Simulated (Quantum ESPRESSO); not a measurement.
## FePt3 (Isoferroplatinum): energy against a fixed spin moment

How stiff is the total moment of FePt3 (Isoferroplatinum), and does E(M) have further minima?

Program: Quantum ESPRESSO 7.5. Level of theory: PBEsol; plane waves with GBRV 1.5 PBEsol potentials, no spin-orbit coupling. Results are calculated unless marked as measured.

## 1. Starting point

It takes space group Pm-3m (No. 221, cubic). The conventional cell has a = 3.864 Å, b = 3.864 Å, c = 3.864 Å, α = 90.00°, β = 90.00°, γ = 90.00°. Nearest to Fe lie 12 Pt at 2.73 Å. Nearest to Pt lie 4 Fe at 2.73 Å and 8 Pt at 2.73 Å. Farther neighbours are not listed.

As a file:

```cif
data_structure
_symmetry_space_group_name_H-M 'P 1'
_symmetry_Int_Tables_number 1
_cell_length_a 3.8640
_cell_length_b 3.8640
_cell_length_c 3.8640
_cell_angle_alpha 90.000
_cell_angle_beta 90.000
_cell_angle_gamma 90.000
_cell_volume 57.69
loop_
_atom_site_label
_atom_site_type_symbol
_atom_site_fract_x
_atom_site_fract_y
_atom_site_fract_z
_atom_site_occupancy
Fe1 Fe 0.00000 0.00000 0.00000 1
Pt2 Pt 0.00000 0.50000 0.50000 1
Pt3 Pt 0.50000 0.00000 0.50000 1
Pt4 Pt 0.50000 0.50000 0.00000 1
```

The cell comes from the Crystallography Open Database.

## 2. No moment imposed

Contents of pw.in:

```
&CONTROL
  calculation = 'scf'
  prefix = 'pwscf'
  outdir = './tmp'
  pseudo_dir = './pseudo'
  disk_io = 'nowf'
/
&SYSTEM
  ibrav = 0
  nat = 4
  ntyp = 2
  ecutwfc = 40
  ecutrho = 280
  nbnd = 43
  occupations = 'smearing'
  smearing = 'fd'
  degauss = 0.00734986
  nspin = 2
  starting_magnetization(1) = 0.175
  starting_magnetization(2) = 0
/
&ELECTRONS
  conv_thr = 8d-09
  electron_maxstep = 150
  mixing_beta = 0.3
/
ATOMIC_SPECIES
Fe     55.8450 fe_pbesol_v1.5.uspp.F.UPF
Pt    195.0840 pt_pbesol_v1.4.uspp.F.UPF
CELL_PARAMETERS angstrom
   3.8640000000    0.0000000000    0.0000000000
   0.0000000000    3.8640000000    0.0000000000
   0.0000000000    0.0000000000    3.8640000000
ATOMIC_POSITIONS crystal
Fe      0.0000000000    0.0000000000    0.0000000000
Pt      0.0000000000    0.5000000000    0.5000000000
Pt      0.5000000000    0.0000000000    0.5000000000
Pt      0.5000000000    0.5000000000    0.0000000000
K_POINTS automatic
8 8 8 0 0 0
```

Command:

```bash
$ OMP_NUM_THREADS=1 mpirun -n 2 pw.x -nk 2 -in pw.in > pw.out
```

Output:

```text
Program PWSCF v.7.5 starts

     Message from routine setup:
     using ibrav=0 with symmetry is DISCOURAGED, use correct ibrav instead

     K-points division:     npool     =       2
     Subspace diagonalization in iterative solution of the eigenvalue problem:

     G-vector sticks info
     --------------------
     sticks:   dense  smooth     PW     G-vecs:    dense   smooth      PW
     Sum        1201     673    213                31031    13301    2325

     Using Slab Decomposition

     bravais-lattice index     =            0
     lattice parameter (alat)  =       7.3019  a.u.
     unit-cell volume          =     389.3211 (a.u.)^3
     number of atoms/cell      =            4
     number of atomic types    =            2
     number of electrons       =        64.00
     number of Kohn-Sham states=           43
     kinetic-energy cutoff     =      40.0000  Ry
     charge density cutoff     =     280.0000  Ry
     scf convergence threshold =      8.0E-09
     mixing beta               =       0.3000
     number of iterations used =            8  plain     mixing
     Exchange-correlation= SLA  PW   PSX  PSC
                           (   1   4  10   8   0   0   0)

     celldm(1)=   7.301902  celldm(2)=   0.000000  celldm(3)=   0.000000
     celldm(4)=   0.000000  celldm(5)=   0.000000  celldm(6)=   0.000000

     crystal axes: (cart. coord. in units of alat)
               a(1) = (   1.000000   0.000000   0.000000 )
               a(2) = (   0.000000   1.000000   0.000000 )
               a(3) = (   0.000000   0.000000   1.000000 )

     reciprocal axes: (cart. coord. in units 2 pi/alat)
               b(1) = (  1.000000  0.000000  0.000000 )
               b(2) = (  0.000000  1.000000  0.000000 )
               b(3) = (  0.000000  0.000000  1.000000 )

     PseudoPot. # 1 for Fe read from file:
     fe_pbesol_v1.5.uspp.F.UPF
     Pseudo is Ultrasoft + core correction, Zval = 16.0
     Generated by new atomic code, or converted to UPF format
     Using radial grid of  861 points,  6 beta functions with:
                l(1) =   0
                l(2) =   0
                l(3) =   1
                l(4) =   1
                l(5) =   2
                l(6) =   2
     Q(r) pseudized with  8 coefficients,  rinner =    1.000   1.000   1.000
                                                       1.000   1.000

     PseudoPot. # 2 for Pt read from file:
     pt_pbesol_v1.4.uspp.F.UPF
     Pseudo is Ultrasoft + core correction, Zval = 16.0
     Generated by new atomic code, or converted to UPF format
     Using radial grid of  985 points,  6 beta functions with:
                l(1) =   0
                l(2) =   0
                l(3) =   1
                l(4) =   1
                l(5) =   2
                l(6) =   2
     Q(r) pseudized with  8 coefficients,  rinner =    1.300   1.300   1.300
                                                       1.300   1.300

     atomic species   valence    mass     pseudopotential
     Fe               16.00    55.84500     Fe( 1.00)
     Pt               16.00   195.08400     Pt( 1.00)

     Starting magnetic structure
     atomic species   magnetization
     Fe              0.175
     Pt              0.000

     48 Sym. Ops., with inversion, found

   Cartesian axes

     site n.     atom                  positions (alat units)
         1        Fe     tau(   1) = (   0.0000000   0.0000000   0.0000000  )
         2        Pt     tau(   2) = (   0.0000000   0.5000000   0.5000000  )
         3        Pt     tau(   3) = (   0.5000000   0.0000000   0.5000000  )
         4        Pt     tau(   4) = (   0.5000000   0.5000000   0.0000000  )

     number of k points=    35  Fermi-Dirac smearing, width (Ry)=  0.0073
                       cart. coord. in units 2pi/alat
        k(    1) = (   0.0000000   0.0000000   0.0000000), wk =   0.0019531
        k(    2) = (   0.0000000   0.0000000   0.1250000), wk =   0.0117188
        k(    3) = (   0.0000000   0.0000000   0.2500000), wk =   0.0117188
        k(    4) = (   0.0000000   0.0000000   0.3750000), wk =   0.0117188
        k(    5) = (   0.0000000   0.0000000  -0.5000000), wk =   0.0058594
        [... 30 further k-points ...]

     Dense  grid:    31031 G-vectors     FFT dimensions: (  40,  40,  40)

     Smooth grid:    13301 G-vectors     FFT dimensions: (  30,  30,  30)

     Check: negative core charge=   -0.000015
     Generating pointlists ...
     new r_m :   0.2917 (alat units)  2.1298 (a.u.) for type    1
     new r_m :   0.2917 (alat units)  2.1298 (a.u.) for type    2

     Initial potential from superposition of free atoms

     starting charge      61.5000, renormalised to      64.0000

     negative rho (up, down):  2.752E-01 2.753E-01
     Starting wfcs are   49 randomized atomic wfcs

     Self-consistent Calculation

     iteration #  1     ecut=    40.00 Ry     beta= 0.30
     Davidson diagonalization with overlap
     ethr =  1.00E-02,  avg # of iterations =  3.3

     negative rho (up, down):  2.585E-01 2.580E-01

     total energy              =    -877.57992249 Ry
     estimated scf accuracy    <      14.45535213 Ry

     total magnetization       =     0.87 Bohr mag/cell
     absolute magnetization    =     0.92 Bohr mag/cell

     iteration #  2     ecut=    40.00 Ry     beta= 0.30
     Davidson diagonalization with overlap
     ethr =  1.00E-02,  avg # of iterations =  2.4

     negative rho (up, down):  2.586E-01 2.582E-01

     total energy              =    -880.45827896 Ry
     estimated scf accuracy    <      31.76699388 Ry

     total magnetization       =     0.11 Bohr mag/cell
     absolute magnetization    =     0.13 Bohr mag/cell

     iteration #  3     ecut=    40.00 Ry     beta= 0.30
     Davidson diagonalization with overlap
     ethr =  1.00E-02,  avg # of iterations =  2.7

     negative rho (up, down):  2.549E-01 2.523E-01

     total energy              =    -881.57977851 Ry
     estimated scf accuracy    <       1.16548081 Ry

     total magnetization       =     3.57 Bohr mag/cell
     absolute magnetization    =     3.60 Bohr mag/cell

     [... further iterations left out ...]

     iteration # 14     ecut=    40.00 Ry     beta= 0.30
     Davidson diagonalization with overlap
     ethr =  3.47E-08,  avg # of iterations =  1.0

     negative rho (up, down):  2.537E-01 2.450E-01

     total energy              =    -881.91542564 Ry
     estimated scf accuracy    <       0.00000225 Ry

     total magnetization       =     4.19 Bohr mag/cell
     absolute magnetization    =     4.37 Bohr mag/cell

     iteration # 15     ecut=    40.00 Ry     beta= 0.30
     Davidson diagonalization with overlap
     ethr =  3.52E-09,  avg # of iterations =  1.0

     negative rho (up, down):  2.538E-01 2.450E-01

     total energy              =    -881.91542584 Ry
     estimated scf accuracy    <       0.00000019 Ry

     total magnetization       =     4.19 Bohr mag/cell
     absolute magnetization    =     4.37 Bohr mag/cell

     iteration # 16     ecut=    40.00 Ry     beta= 0.30
     Davidson diagonalization with overlap
     ethr =  2.90E-10,  avg # of iterations =  2.2

     negative rho (up, down):  2.538E-01 2.450E-01

     total energy              =    -881.91542589 Ry
     estimated scf accuracy    <       0.00000001 Ry

     total magnetization       =     4.19 Bohr mag/cell
     absolute magnetization    =     4.37 Bohr mag/cell

     iteration # 17     ecut=    40.00 Ry     beta= 0.30
     Davidson diagonalization with overlap
     ethr =  2.01E-11,  avg # of iterations =  3.3

     negative rho (up, down):  2.538E-01 2.450E-01

     Magnetic moment per site  (integrated on atomic sphere of radius R)
     atom   1 (R=0.292)  charge= 14.7501  magn=  3.2546
     atom   2 (R=0.292)  charge= 13.9678  magn=  0.3279
     atom   3 (R=0.292)  charge= 13.9678  magn=  0.3279
     atom   4 (R=0.292)  charge= 13.9678  magn=  0.3279

     End of self-consistent calculation

     [... lines left out ...]
     the Fermi energy is    21.4302 ev

!    total energy              =    -881.91542589 Ry
     estimated scf accuracy    <          1.3E-09 Ry
     smearing contrib. (-TS)   =      -0.01058289 Ry
     internal energy E=F+TS    =    -881.90484300 Ry

     The total energy is F=E-TS. E is the sum of the following terms:
     one-electron contribution =    -184.35454588 Ry
     hartree contribution      =     144.44191336 Ry
     xc contribution           =    -199.02289543 Ry
     ewald contribution        =    -642.96931505 Ry

     total magnetization       =     4.19 Bohr mag/cell
     absolute magnetization    =     4.37 Bohr mag/cell

     convergence has been achieved in  17 iterations

=------------------------------------------------------------------------------=
   JOB DONE.
=------------------------------------------------------------------------------=
```

Wall time 64 s (2 MPI ranks of Arm Neoverse V1, shared host); peak memory 0.32 GiB; 2.1 min of CPU time.

Spin moment in the atom's sphere by atom:

```tsv
atom	spin moment in the atom's sphere (μB)
Fe1	3.25
Pt2	0.33
Pt3	0.33
Pt4	0.33
```

This step gave:

```yaml
smearing_term_ts: 0.1440 eV
magnetization: 4.194 μB
absolute_magnetization: 4.368 μB
final_state: ferromagnetic
```

## 3. Moment fixed at 0 μB

The two spin channels are filled to separate Fermi energies, so that the total moment meets the target. Half of the up one less the down one is the slope dE/dM.

pw.in, as its differences from that of step 2:

```diff
@@ -13,3 +13,3 @@
   ecutrho = 280
-  nbnd = 43
+  nbnd = 45
   occupations = 'smearing'
@@ -18,4 +18,5 @@
   nspin = 2
-  starting_magnetization(1) = 0.175
+  starting_magnetization(1) = 0.0088
   starting_magnetization(2) = 0
+  tot_magnetization = 0
 /
```

Output:

```text
     [... lines left out ...]
Program PWSCF v.7.5 starts
     [... lines left out ...]
     number of atoms/cell      =            4
     [... lines left out ...]
     number of electrons       =        64.00 (up:  32.00, down:  32.00)
     number of Kohn-Sham states=           45
     kinetic-energy cutoff     =      40.0000  Ry
     charge density cutoff     =     280.0000  Ry
     scf convergence threshold =      8.0E-09
     [... lines left out ...]
     48 Sym. Ops., with inversion, found
     [... lines left out ...]
     number of k points=    35  Fermi-Dirac smearing, width (Ry)=  0.0073
     [... lines left out ...]
     iteration # 22     ecut=    40.00 Ry     beta= 0.30
     [... lines left out ...]
     Magnetic moment per site  (integrated on atomic sphere of radius R)
     atom   1 (R=0.292)  charge= 14.8758  magn=  0.0003
     atom   2 (R=0.292)  charge= 13.9304  magn= -0.0001
     atom   3 (R=0.292)  charge= 13.9304  magn= -0.0001
     atom   4 (R=0.292)  charge= 13.9304  magn= -0.0001
     [... lines left out ...]
     the spin up/dw Fermi energies are    21.1965   21.1967 ev
!    total energy              =    -881.84022440 Ry
     estimated scf accuracy    <          3.6E-09 Ry
     smearing contrib. (-TS)   =      -0.02070504 Ry
     [... lines left out ...]
     total magnetization       =     0.00 Bohr mag/cell
     absolute magnetization    =     0.00 Bohr mag/cell
     convergence has been achieved in  22 iterations
```

It took 81 s on 2 MPI ranks; peak memory 0.33 GiB.

Numbers from this step:

- magnetization: 0 μB
- absolute magnetization: 0 μB
- half the difference of the two Fermi energies: -0.1 meV
- largest moment: 0 μB

## 4. Moment fixed at 0.708 μB

pw.in, as its differences from that of step 3:

```diff
@@ -18,5 +18,5 @@
   nspin = 2
-  starting_magnetization(1) = 0.0088
+  starting_magnetization(1) = 0.0442
   starting_magnetization(2) = 0
-  tot_magnetization = 0
+  tot_magnetization = 0.708
 /
```

Output:

```text
     [... lines left out ...]
Program PWSCF v.7.5 starts
     [... lines left out ...]
     number of atoms/cell      =            4
     [... lines left out ...]
     number of electrons       =        64.00 (up:  32.35, down:  31.65)
     number of Kohn-Sham states=           45
     kinetic-energy cutoff     =      40.0000  Ry
     charge density cutoff     =     280.0000  Ry
     scf convergence threshold =      8.0E-09
     [... lines left out ...]
     48 Sym. Ops., with inversion, found
     [... lines left out ...]
     number of k points=    35  Fermi-Dirac smearing, width (Ry)=  0.0073
     [... lines left out ...]
     iteration # 26     ecut=    40.00 Ry     beta= 0.30
     [... lines left out ...]
     Magnetic moment per site  (integrated on atomic sphere of radius R)
     atom   1 (R=0.292)  charge= 14.8632  magn=  1.3545
     atom   2 (R=0.292)  charge= 13.9360  magn= -0.1964
     atom   3 (R=0.292)  charge= 13.9360  magn= -0.1964
     atom   4 (R=0.292)  charge= 13.9360  magn= -0.1964
     [... lines left out ...]
     the spin up/dw Fermi energies are    20.9954   21.4838 ev
!    total energy              =    -881.84737850 Ry
     estimated scf accuracy    <          2.6E-09 Ry
     smearing contrib. (-TS)   =      -0.02055898 Ry
     [... lines left out ...]
     total magnetization       =     0.71 Bohr mag/cell
     absolute magnetization    =     2.04 Bohr mag/cell
     convergence has been achieved in  26 iterations
```

Elapsed: 1.7 min, on 2 MPI ranks; peak memory 0.26 GiB; 3.3 min of CPU time.

Spin moment in the atom's sphere by atom:

```tsv
atom	spin moment in the atom's sphere (μB)
Fe1	1.35
Pt2	-0.20
Pt3	-0.20
Pt4	-0.20
```

Numbers from this step:

- magnetization: 0.708 μB
- absolute magnetization: 2.038 μB
- half the difference of the two Fermi energies: -244.2 meV

## 5. Moment fixed at 1.416 μB

pw.in, as its differences from that of step 4:

```diff
@@ -18,5 +18,5 @@
   nspin = 2
-  starting_magnetization(1) = 0.0442
+  starting_magnetization(1) = 0.0885
   starting_magnetization(2) = 0
-  tot_magnetization = 0.708
+  tot_magnetization = 1.416
 /
```

Output:

```text
     [... lines left out ...]
Program PWSCF v.7.5 starts
     [... lines left out ...]
     number of atoms/cell      =            4
     [... lines left out ...]
     number of electrons       =        64.00 (up:  32.71, down:  31.29)
     number of Kohn-Sham states=           45
     kinetic-energy cutoff     =      40.0000  Ry
     charge density cutoff     =     280.0000  Ry
     scf convergence threshold =      8.0E-09
     [... lines left out ...]
     48 Sym. Ops., with inversion, found
     [... lines left out ...]
     number of k points=    35  Fermi-Dirac smearing, width (Ry)=  0.0073
     [... lines left out ...]
     iteration # 23     ecut=    40.00 Ry     beta= 0.30
     [... lines left out ...]
     Magnetic moment per site  (integrated on atomic sphere of radius R)
     atom   1 (R=0.292)  charge= 14.8407  magn=  2.1626
     atom   2 (R=0.292)  charge= 13.9448  magn= -0.2200
     atom   3 (R=0.292)  charge= 13.9448  magn= -0.2200
     atom   4 (R=0.292)  charge= 13.9448  magn= -0.2200
     [... lines left out ...]
     the spin up/dw Fermi energies are    20.9256   21.6610 ev
!    total energy              =    -881.86366982 Ry
     estimated scf accuracy    <          2.5E-09 Ry
     smearing contrib. (-TS)   =      -0.01932425 Ry
     [... lines left out ...]
     total magnetization       =     1.42 Bohr mag/cell
     absolute magnetization    =     2.97 Bohr mag/cell
     convergence has been achieved in  23 iterations
```

Run time: 88 s. Hardware: 2 MPI ranks; peak memory 0.26 GiB; 2.9 min of CPU time.

Read from the output:

```yaml
magnetization: 1.416 μB
absolute_magnetization: 2.965 μB
half_the_difference_of_the_two_fermi_energies: -367.7 meV
largest_moment: 2.163 μB
```

## 6. All moments

The runs not shown differ in the target, the start and the number of states alone. The point at 4.19 μB is the free run, entered with slope zero.

Energy over the lowest against total spin moment:

```tsv
total spin moment (μB a cell)	energy over the lowest (meV a cell)
0.00	1023
0.71	926
1.42	704
2.12	430
2.83	187
3.54	43.4
4.19	0
4.25	0.290
4.95	64.5
5.66	306
```

The dE/dM by total spin moment:

```tsv
total spin moment (μB a cell)	dE/dM (meV/μB)
0.00	-0.0701
0.71	-244
1.42	-368
2.12	-388
2.83	-278
3.54	-131
4.19	0
4.25	11.0
4.95	183
5.66	538
```

Table of largest site moment by total spin moment:

```tsv
total spin moment (μB a cell)	largest site moment (μB)
0.00	3.2e-4
0.71	1.35
1.42	2.16
2.12	2.70
2.83	2.98
3.54	3.14
4.19	3.25
4.25	3.26
4.95	3.37
5.66	3.52
```

## 7. Summary of results

```yaml
moment_of_the_free_run: 4.19 μB a cell
energy_at_zero_total_moment: 1023 meV a cell over the lowest
delta_e_delta_m2_from_the_lowest_point_to_4p95_and_to_3p54_mu_b: 112 and 101 meV/μB²
```

At zero total moment the site moments vanish, so the 1023 meV a cell is the energy of forming them. The points show one minimum alone. The cell holds one seeded atom, so opposed orders, which may lie lower, cannot form in it. Energies are free energies at an electronic temperature of 1160 K, which lowers moments and differences where the moments are itinerant.

[Logs and program files are shortened in this print: banners, set-up blocks, solver, clock and traceback lines can be left out without a mark of their own.]

[Logs are printed without paths, hosts, clocks, repeated set-up lines and the standing remarks that a program may print on its own settings, such as how far it seeks lower states.]

[Hosts, paths, dates, database ids (printed as entryN), source tags and the programs' standing remarks are cut or masked in the printed files.]

[Where a cell is said to come from a database of computed structures, the database is the Materials Project.]
